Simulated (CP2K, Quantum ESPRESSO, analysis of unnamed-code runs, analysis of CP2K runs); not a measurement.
# S_i (6-fold void) in CdS (F-43m): how far do the levels depend on the basis and the functional? (CP2K), part 2 of 2

Question: at which Fermi levels does S_i (6-fold void) in CdS (F-43m) change its charge, and how much of the answer depends on the basis and the functional? The model is a cell of 64 host atoms with 1 S put in.

CP2K 2026.2; CP2K Gaussian and plane waves DFT, PBEsol, SR-DZVP basis, GTH potentials; charged supercells in a uniform background, point-charge correction with alignment at far sites; the defect is named by its starting site, which the atom put in leaves on relaxing, at some charges or all; energies and band edges count from a defect-free reference that was run again at each level.

So far. Step 2 (Band edges): The gap at this level is 0.88 eV.

**3. Relaxing each charge state (continued)**

Level of this step: CP2K Gaussian and plane waves DFT, PBEsol, SR-DZVP basis, GTH potentials; relaxation of all atoms of a defect supercell at fixed charge in a uniform background (CP2K).

Energies on the run's own zero. States near gap, by row:

```tsv
spin	k	band	energy (eV)	filled by count
both	0	288	3.079	1
both	0	289	3.091	1
both	0	290	3.221	1
both	0	291	3.52	1
both	0	292	4.01	1
both	0	293	5.885	0
both	0	294	5.953	0
both	0	295	6.01	0
both	0	296	6.052	0
```

The states that were run, at the zone centre alone, on 1 thread of Arm Neoverse V1, shared host:

```tsv
charge	moment (μB)	outcome	structures computed	largest displacement of a host atom from its site (Å)	lowest empty less highest filled level (eV)
−2	0	converged	20	0.86	1.87
0	0	converged	20	0.86	0.50
−1	1	not converged	-	-	-
0	2	not converged	-	-	-
+1	1	not converged	-	-	-
+1	3	not converged	-	-	-
```

Against the host's sites the lattice moves most at charge −2 (0.86 Å); the smallest move among the states is 0.86 Å.

At charge −2 and 0 the atom put in ends up to 1.25 Å from where it was put, so the defect's name tells the start alone.

**4. Corrections and levels**

A charged cell interacts with its images and the background. The point-charge term, screened by the static dielectric constant, takes that out, and the potential far from the defect is aligned with the host's. Chemical potentials: Cd (hcp) and S (S12 rings, Pnnm; not the stable S8 form), run alike.

By state, in eV; the first energy still holds the atoms taken out or put in:

```tsv
charge	moment (μB)	energy over the host, electrons at the valence top	point-charge term	potential shift at far sites	its spread	correction
−2	0	-273.600	0.618	0.197	0.047	0.224
0	0	-275.624	0.000	-	-	0.000
```

Potentials at atomic sites for charge −2, some of the atoms; distances and the model charge refer to the site on which the defect was built:

```tsv
atom	distance from that site (Å)	potential less the host's (eV)	point-charge model (eV)
Cd60	2.355	0.166	0.489
Cd26	3.737	0.164	0.119
S45	3.971	0.004	0.085
S47	4.975	0.009	-0.030
S15	5.636	-0.010	-0.076
Cd25	5.662	0.123	-0.078
Cd44	5.741	0.071	-0.054
Cd18	6.366	0.091	-0.093
S38	6.431	0.020	-0.096
Cd3	7.607	0.079	-0.136
Cd19	8.175	0.118	-0.156
```

Over the charge states the far sites scatter by a standard deviation of up to 0.05 eV about the model once its mean shift is taken off, which is the uncertainty of the alignment.

Limit set by the element alone; other compounds of these elements are not counted. Chemical potentials from the elements' reference states: Cd 0.00 eV, S -1.21 eV. Formation energies (Cd-rich), with the Fermi level at the valence top and at the conduction bottom (gap 0.88 eV):

```tsv
charge	at valence top (eV)	at conduction bottom (eV)	correction included (eV)
0	2.59	2.59	0.00
−2	4.84	3.08	0.22
```

```tsv
Fermi level (eV)	lowest formation energy (eV)
0.00	2.59
0.08	2.59
0.16	2.59
0.24	2.59
0.32	2.59
0.40	2.59
0.48	2.59
0.56	2.59
0.64	2.59
0.72	2.59
0.80	2.59
0.88	2.59
```

Limit set by the element alone; other compounds of these elements are not counted. Chemical potentials from the elements' reference states: S 0.00 eV, Cd -1.21 eV. Formation energies (S-rich), with the Fermi level at the valence top and at the conduction bottom (gap 0.88 eV):

```tsv
charge	at valence top (eV)	at conduction bottom (eV)	correction included (eV)
0	1.38	1.38	0.00
−2	3.63	1.86	0.22
```

Fermi level (eV), lowest formation energy (eV) and a bar from the least value:
```
     0.00       1.38 
     0.08       1.38 
     0.16       1.38 
     0.24       1.38 
     0.32       1.38 
     0.40       1.38 
     0.48       1.38 
     0.56       1.38 
     0.64       1.38 
     0.72       1.38 
     0.80       1.38 
     0.88       1.38
```

So at this level: (0/−2) at 1.12 eV (1.01 without the correction), in a gap of 0.88 eV. (0/−2) lies outside the gap, so the charge beyond is not the lowest at any Fermi level in the gap, within the error of the correction. Charge −1 was not obtained, so a level that spans it is only the mean of those that it hides. At the zone centre alone a defect band is sampled at one point, which in cells of this size can move these levels by tenths of an eV or more.

**5. CP2K, HSE06, UZH-DZVP, ADMM, Γ**

PBEsol makes the gap too small and spreads bound carriers. HSE06 mixes in exact exchange, which the auxiliary density matrix method (ADMM) makes affordable here, with the basis and potentials made for hybrids (UZH-DZVP); a short PBE run supplies the starting orbitals and screens the integrals. The structures are kept, so only the electrons respond.

defect.inp reads:

```
&GLOBAL
  PROJECT defect
  RUN_TYPE ENERGY
  PRINT_LEVEL LOW
&END GLOBAL
&FORCE_EVAL
  METHOD QS
  &DFT
    BASIS_SET_FILE_NAME BASIS_MOLOPT_UZH
    BASIS_SET_FILE_NAME BASIS_ADMM_UZH
    POTENTIAL_FILE_NAME POTENTIAL_UZH
    CHARGE -2
    &AUXILIARY_DENSITY_MATRIX_METHOD
      ADMM_TYPE ADMM2
      EXCH_CORRECTION_FUNC PBEX
    &END AUXILIARY_DENSITY_MATRIX_METHOD
    WFN_RESTART_FILE_NAME start-RESTART.wfn
    &MGRID
      CUTOFF 500
      REL_CUTOFF 45
      NGRIDS 5
    &END MGRID
    &QS
      METHOD GPW
      MIN_PAIR_LIST_RADIUS -1
      EPS_DEFAULT 1.0E-10
    &END QS
    &SCF
      SCF_GUESS RESTART
      EPS_SCF 1.0E-6
      MAX_SCF 16
      &OT ON
        MINIMIZER DIIS
        PRECONDITIONER FULL_SINGLE_INVERSE
        ENERGY_GAP 0.001
      &END OT
      &OUTER_SCF ON
        EPS_SCF 1.0E-6
        MAX_SCF 12
      &END OUTER_SCF
    &END SCF
    &XC
      &XC_FUNCTIONAL
        &HYB_GGA_XC_HSE06
        &END HYB_GGA_XC_HSE06
      &END XC_FUNCTIONAL
      &HF
        FRACTION 0.25
        &SCREENING
          EPS_SCHWARZ 1.0E-6
          SCREEN_ON_INITIAL_P T
        &END SCREENING
        &MEMORY
          MAX_MEMORY 1265
        &END MEMORY
        &INTERACTION_POTENTIAL
          POTENTIAL_TYPE SHORTRANGE
          OMEGA 0.11
        &END INTERACTION_POTENTIAL
      &END HF
    &END XC
    &PRINT
      &MULLIKEN ON
        &EACH
          QS_SCF 0
          GEO_OPT 0
          CELL_OPT 0
          MD 0
        &END EACH
        ADD_LAST NUMERIC
      &END MULLIKEN
      &MO_CUBES ON
        NHOMO 8
        NLUMO 5
        WRITE_CUBE F
        &EACH
          QS_SCF 0
          GEO_OPT 0
          CELL_OPT 0
          MD 0
        &END EACH
        ADD_LAST NUMERIC
      &END MO_CUBES
      &E_DENSITY_CUBE ON
        STRIDE 2 2 2
        &EACH
          QS_SCF 0
          GEO_OPT 0
          CELL_OPT 0
          MD 0
        &END EACH
        ADD_LAST NUMERIC
      &END E_DENSITY_CUBE
      &V_HARTREE_CUBE ON
        STRIDE 2 2 2
        &EACH
          QS_SCF 0
          GEO_OPT 0
          CELL_OPT 0
          MD 0
        &END EACH
        ADD_LAST NUMERIC
      &END V_HARTREE_CUBE
    &END PRINT
  &END DFT
  &SUBSYS
    &CELL
      A 11.7718140000 0.0000000000 0.0000000000
      B 0.0000000000 11.7718140000 0.0000000000
      C 0.0000000000 0.0000000000 11.7718140000
      PERIODIC XYZ
    &END CELL
    &COORD
      Cd  -0.0053620000 -0.0190440000 -0.0379410000
      Cd  0.0357180000 2.9426890000 2.8944880000
[... 40 atom lines left out ...]
      Cd  9.1082780000 0.4070750000 8.5568550000
[... 14 atom lines left out ...]
      Cd  5.6917540000 8.6142010000 8.7170150000
[... 1 atom line left out ...]
      Cd  8.8063880000 8.8729520000 5.9615310000
      S   7.3213950000 7.2794860000 7.2951790000
[... 2 atom lines left out ...]
      S   10.4624980000 10.3686500000 7.1728890000
      S   8.3292970000 9.9459530000 9.2471880000
    &END COORD
    &KIND Cd
      BASIS_SET DZVP-MOLOPT-PBE0-GTH-q12
      POTENTIAL GTH-PBE0-q12
      BASIS_SET AUX_FIT admm-dz-q12
    &END KIND
    &KIND S
      BASIS_SET DZVP-MOLOPT-PBE0-GTH-q6
      POTENTIAL GTH-PBE0-q6
      BASIS_SET AUX_FIT admm-dz-q6
    &END KIND
    &PRINT
      &ATOMIC_COORDINATES ON
      &END ATOMIC_COORDINATES
      &CELL ON
      &END CELL
    &END PRINT
  &END SUBSYS
  &PRINT
    &FORCES ON
    &END FORCES
  &END PRINT
&END FORCE_EVAL
```

start.inp reads:

```
&GLOBAL
  PROJECT start
  RUN_TYPE ENERGY
  PRINT_LEVEL LOW
&END GLOBAL
&FORCE_EVAL
  METHOD QS
  &DFT
    BASIS_SET_FILE_NAME BASIS_MOLOPT_UZH
    BASIS_SET_FILE_NAME BASIS_ADMM_UZH
    POTENTIAL_FILE_NAME POTENTIAL_UZH
    CHARGE -2
    &MGRID
      CUTOFF 500
      REL_CUTOFF 45
      NGRIDS 5
    &END MGRID
    &QS
      METHOD GPW
      EPS_DEFAULT 1.0E-10
    &END QS
    &SCF
      SCF_GUESS ATOMIC
      EPS_SCF 1.0E-4
      MAX_SCF 16
      &OT ON
        MINIMIZER DIIS
        PRECONDITIONER FULL_ALL
        ENERGY_GAP 0.001
      &END OT
      &OUTER_SCF ON
        EPS_SCF 1.0E-4
        MAX_SCF 12
      &END OUTER_SCF
    &END SCF
    &XC
      &XC_FUNCTIONAL PBE
      &END XC_FUNCTIONAL
    &END XC
    &PRINT
      &MULLIKEN ON
        &EACH
          QS_SCF 0
          GEO_OPT 0
          CELL_OPT 0
          MD 0
        &END EACH
        ADD_LAST NUMERIC
      &END MULLIKEN
      &MO_CUBES ON
        NHOMO 8
        NLUMO 5
        WRITE_CUBE F
        &EACH
          QS_SCF 0
          GEO_OPT 0
          CELL_OPT 0
          MD 0
        &END EACH
        ADD_LAST NUMERIC
      &END MO_CUBES
    &END PRINT
  &END DFT
  &SUBSYS
    &CELL
      A 11.7718140000 0.0000000000 0.0000000000
      B 0.0000000000 11.7718140000 0.0000000000
      C 0.0000000000 0.0000000000 11.7718140000
      PERIODIC XYZ
    &END CELL
    &COORD
      Cd  -0.0053620000 -0.0190440000 -0.0379410000
      Cd  0.0357180000 2.9426890000 2.8944880000
[... 40 atom lines left out ...]
      Cd  9.1082780000 0.4070750000 8.5568550000
[... 14 atom lines left out ...]
      Cd  5.6917540000 8.6142010000 8.7170150000
[... 1 atom line left out ...]
      Cd  8.8063880000 8.8729520000 5.9615310000
      S   7.3213950000 7.2794860000 7.2951790000
[... 2 atom lines left out ...]
      S   10.4624980000 10.3686500000 7.1728890000
      S   8.3292970000 9.9459530000 9.2471880000
    &END COORD
    &KIND Cd
      BASIS_SET DZVP-MOLOPT-PBE0-GTH-q12
      POTENTIAL GTH-PBE0-q12
    &END KIND
    &KIND S
      BASIS_SET DZVP-MOLOPT-PBE0-GTH-q6
      POTENTIAL GTH-PBE0-q6
    &END KIND
    &PRINT
      &ATOMIC_COORDINATES ON
      &END ATOMIC_COORDINATES
      &CELL ON
      &END CELL
    &END PRINT
  &END SUBSYS
  &PRINT
    &FORCES ON
    &END FORCES
  &END PRINT
&END FORCE_EVAL
```

Launch:

```sh
> OMP_NUM_THREADS=1 cp2k.psmp -i start.inp -o start.out
> OMP_NUM_THREADS=1 cp2k.psmp -i defect.inp -o defect.out
```

Numbers of over 12 decimals in the logs are rounded to 6 here.

Log:

```text
CP2K| version string:                                       CP2K version 2026.2
 CP2K| Input file name                                                defect.inp

[...]
GLOBAL| Basis set file name                                    BASIS_MOLOPT_UZH
 GLOBAL| Potential file name                                       POTENTIAL_UZH
[...]
GLOBAL| Project name                                                     defect
 GLOBAL| Run type                                                         ENERGY
[...]
GLOBAL| Total number of message passing processes                             1
 GLOBAL| Number of threads for this process                                    1
[...]
CELL| Volume [angstrom^3]:                                          1631.286245
 CELL| Vector a [angstrom]:      11.772     0.000     0.000   |a| =    11.771814
 CELL| Vector b [angstrom]:       0.000    11.772     0.000   |b| =    11.771814
 CELL| Vector c [angstrom]:       0.000     0.000    11.772   |c| =    11.771814
 CELL| Angle (b,c), alpha [degree]:                                    90.000000
 CELL| Angle (a,c), beta  [degree]:                                    90.000000
 CELL| Angle (a,b), gamma [degree]:                                    90.000000
 CELL| Numerically orthorhombic:                                             YES
 CELL| Periodicity                                                           XYZ

[...]
TOTAL NUMBERS AND MAXIMUM NUMBERS

  Total number of            - Atomic kinds:                                   2
                             - Atoms:                                         65
                             - Shell sets:                                    65
[...]
Hartree-Fock Exchange energy:                               -47.919179

  Total energy:                                             -1834.810495

  outer SCF iter =    1 RMS gradient =   0.89E-06 energy =      -1834.8104947500
  outer SCF loop converged in   1 iterations or   10 steps

 The electron density is written in Cube    file format to the file:

 defect-ELECTRON_DENSITY-1_0.cube

 !-----------------------------------------------------------------------------!
                     Mulliken Population Analysis

 #  Atom  Element  Kind  Atomic population                           Net charge
       1     Cd       1         11.463226                              0.536774
       2     Cd       1         11.487011                              0.512989
       3     Cd       1         11.488602                              0.511398
[...]
64     S        2          6.591082                             -0.591082
      65     S        2          6.369673                             -0.369673
 # Total charge                            584.000000                 -2.000000

 !-----------------------------------------------------------------------------!

  Eigenvalues of the occupied subspace spin            1
 ---------------------------------------------
      -0.46291817     -0.40662628     -0.39786859     -0.39769843
      -0.39763113     -0.39720472     -0.39696374     -0.39542436
      -0.39357988     -0.39342154     -0.39298501     -0.39275237
[...]
0.08458277      0.09094387      0.09957819      0.15476228
 Fermi Energy [eV] :    4.211296

  Using OT eigensolver for additional unoccupied orbitals spin            1
  Lowest Eigenvalues of the unoccupied subspace spin            1
 -----------------------------------------------------
 OT| Eigensolver reached convergence in 81 iterations
       0.23036214      0.23284276      0.23477220      0.23604684
       0.23708271

 HOMO - LUMO gap [eV] :    2.057177

 ENERGY| Total FORCE_EVAL ( QS ) energy [hartree]          -1834.810495
```

By state, in eV; the first energy still holds the atoms taken out or put in:

```tsv
charge	moment (μB)	energy over the host, electrons at the valence top	point-charge term	potential shift at far sites	its spread	correction
−2	0	-272.237	0.618	0.196	0.048	0.227
0	0	-276.382	0.000	-	-	0.000
```

Against the first level the gap goes from 0.88 to 2.03 eV, and the level that moves most, (0/−2), from 1.12 to 2.19 eV; counted from the conduction bottom it moves by 0.09 eV, so it follows the conduction band more closely, by this count alone (no common zero is set between the two levels of method).

**6. Side by side**

Gap and levels in eV, each above its own valence top:

```tsv
level of method	gap	(0/−2)	runs
CP2K, PBEsol, SR-DZVP, Γ	0.88	1.12	relaxations
CP2K, HSE06, UZH-DZVP, ADMM, Γ	2.03	2.19	single points
```

Values below zero or above the gap of their row lie outside the gap.

**7. Summary of results**

```yaml
gap_of_the_host_cp2k_pbesol: 0.88 eV
gap_with_hse06: 2.03 eV
```

**Reading.** At the level trusted most (CP2K, HSE06, UZH-DZVP, ADMM, Γ) no transition falls inside the gap of 2.03 eV: charge 0 is lowest across it. Charge −1 was not obtained at that level, so a level that spans it is only the mean of the two that it hides, and no sign that this charge is unstable. HSE06, with its own basis and potentials, opens the gap by 1.15 eV, and the levels move by 1.06 eV against the valence top; a relaxation under the hybrid, not done here, would move them further. (0/−2) reaches a band edge before or after the correction; the carrier may then sit in a band, where the point-charge correction doesn't apply and the value depends on how these k-points fill the band, which is not corrected here. CP2K warns that the screened exchange reaches further than half the cell and that total energies may suffer; neither this nor the small auxiliary basis was tested against a larger cell or plane waves, so the hybrid's gap and levels are rough. Not obtained: charge −1 with moment 1 μB (not converged), charge 0 with moment 2 μB (not converged), charge +1 with moment 1 μB (not converged) and charge +1 with moment 3 μB (not converged). Only the charges −2 and 0 were placed; others may be stable too. Keep in mind: sampling at the zone centre alone can move energies of charged and open-shell states by tenths of an eV or more in cells of this size; spin–orbit coupling, which can matter with heavy atoms, is left out.

[Logs are printed without paths, hosts, clocks, repeated set-up lines and the standing remarks that a program may print on its own settings, such as how far it seeks lower states.]

[Hosts, paths, dates, database ids (printed as entryN), source tags and the programs' standing remarks are cut or masked in the printed files.]

[For some hosts the program warned that the k-mesh of the response run may be too coarse for force constants and the static dielectric constant; such warnings are not shown here.]

[Charge tables in the logs are Mulliken or Hirshfeld populations, whose sizes and signs can differ; where basis functions stand at a vacancy, SIESTA counts their charge against the missing atom's valence.]

[In relaxation paths of CP2K, step 0 can be the structure after the first move, since the trajectory file begins there, and the last row can be the final structure solved once more.]

[This study's Quantum ESPRESSO runs used version 7.5.]
